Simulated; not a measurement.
Consider NdScO3 (Pnma), space group Pnma.

```yaml
crystal:
  lattice:
    - [5.76686, 0.00000, 0.00000]
    - [0.00000, 7.96448, 0.00000]
    - [0.00000, 0.00000, 5.54845]
  atoms:
    - { symbol: Nd, position: [0.94411, 0.25000, 0.01449] }
    - { symbol: Nd, position: [0.05589, 0.75000, 0.98551] }
    - { symbol: Nd, position: [0.55589, 0.75000, 0.51449] }
    - { symbol: Nd, position: [0.44411, 0.25000, 0.48551] }
    - { symbol: Sc, position: [0.50000, 0.00000, 0.00000] }
    - { symbol: Sc, position: [0.50000, 0.50000, 0.00000] }
    - { symbol: Sc, position: [0.00000, 0.00000, 0.50000] }
    - { symbol: Sc, position: [0.00000, 0.50000, 0.50000] }
    - { symbol: O, position: [0.54130, 0.25000, 0.89067] }
    - { symbol: O, position: [0.45870, 0.75000, 0.10933] }
    - { symbol: O, position: [0.95870, 0.75000, 0.39067] }
    - { symbol: O, position: [0.04130, 0.25000, 0.60933] }
    - { symbol: O, position: [0.30134, 0.94234, 0.69791] }
    - { symbol: O, position: [0.69866, 0.44234, 0.30209] }
    - { symbol: O, position: [0.19866, 0.05766, 0.19791] }
    - { symbol: O, position: [0.80134, 0.55766, 0.80209] }
    - { symbol: O, position: [0.69866, 0.05766, 0.30209] }
    - { symbol: O, position: [0.30134, 0.55766, 0.69791] }
    - { symbol: O, position: [0.80134, 0.94234, 0.80209] }
    - { symbol: O, position: [0.19866, 0.44234, 0.19791] }
```

Method: DFT PBEsol+U, scalar-relativistic, plane waves, PAW; PAW set soft_1. Run with cutoff 420 eV, 4×4×4 k-mesh, Gaussian occupations, smearing width 0.02 eV, collinear spin, U eff Nd: 5.0 eV, PAW set soft 1, Hubbard terms Nd f U_eff 5 eV, starting moments on Nd, summing to 12.64 μB. The run is spin-polarised. The ferromagnetic order comes from parallel starting moments and need not be the ground state. Spin-orbit coupling is left out, which can matter for the heavy elements here. The PAW files were made for PBE and serve the other functionals too.

In doubt: a part-filled 4f shell, where there is one, can sit in one of many states, so energies may not be the lowest and differences between runs may mislead; derivatives with an open 4f shell can jump between states, which bears on forces and vibrations.

Question: Predict the static dielectric tensor (ions relaxed, fixed cell).

The orthorhombic system has no axis of order above two, so three different principal values are allowed. Polar modes add to the electronic screening, so the static value lies above ε∞ (5.08 on average), here by 25.65. The principal values of the static dielectric tensor (ions relaxed, fixed cell) are 24.79, 27.95 and 39.45.

Static dielectric tensor (ions relaxed, fixed cell):

```
24.79  0.00  0.00
 0.00 39.45  0.00
 0.00  0.00 27.95
```

The run (DFPT phonons, PBEsol+U, spin-polarised, NdScO3, 20 atoms, k-mesh 4×4×4, cutoff 420 eV) took 2.1 min on 1 × NVIDIA GB200 (shared by up to 2 runs) with 16 threads of Arm Neoverse V2, shared host.

[Logs are printed without paths, hosts, clocks, repeated set-up lines and the standing remarks that a program may print on its own settings, such as how far it seeks lower states.]

[Hosts, paths, dates, database ids (printed as entryN), source tags and the programs' standing remarks are cut or masked in the printed files.]
